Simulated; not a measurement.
Entries from a set of simulations; values are calculated unless marked as measured.

```xyz
3
Lattice="0.000 2.276 2.276 2.276 0.000 2.276 2.276 2.276 0.000" Properties=species:S:1:pos:R:3 pbc="T T T" subject="Be2B (Fm-3m): phonons and vibrational spectra" method="DFT PBEsol, scalar-relativistic, plane waves, PAW; PAW set soft_1" program="unnamed code" settings_of_one_run="cutoff 420 eV, 16×16×16 k-mesh, 4×4×4 q-mesh, Methfessel-Paxton occupations, smearing width 0.2 eV, PAW set soft 1" cost="5 runs, 3.7 min in all on 4 threads of Arm Neoverse N1, shared host (the runs of this entry)" notes="With no gap, or one that is small against the smearing, the frequencies hang on the k mesh and the smearing, most of all near Kohn anomalies. The phonon runs are without spin polarisation, although the cell has an odd electron count. The PAW files were made for PBE and serve the other functionals too. These are harmonic frequencies at zero temperature: anharmonic shifts, linewidths and thermal expansion are left out." space_group_after_relaxation_within_0p01_a="Fm-3m" volume_per_atom="7.86 Å³" electronic_character="no gap on this mesh" highest_optical_mode_at_the_zone_centre_no_lo_to_term="704 cm⁻¹" lowest_optical_zone_centre_mode="512 cm⁻¹" lowest_mode_on_the_q_mesh_acoustic_modes_at_gamma_apart="221 cm⁻¹" highest_frequency_on_the_path_or_at_a_solved_wavevector="721 cm⁻¹" zero_point_energy_per_atom="96.9 meV" heat_capacity_at_300_k="15.2 J/(mol atoms K)" vibrational_entropy_at_300_k="8.88 J/(mol atoms K)" debye_temperature_second_moment="1000 K" imaginary_modes_on_the_4x4x4_q_mesh="none"
Be    1.138    1.138    1.138
Be    3.415    3.415    3.415
B     0.000    0.000    0.000
```

[Logs are printed without paths, hosts, clocks, repeated set-up lines and the standing remarks that a program may print on its own settings, such as how far it seeks lower states.]

[Hosts, paths, dates, database ids (printed as entryN), source tags and the programs' standing remarks are cut or masked in the printed files.]
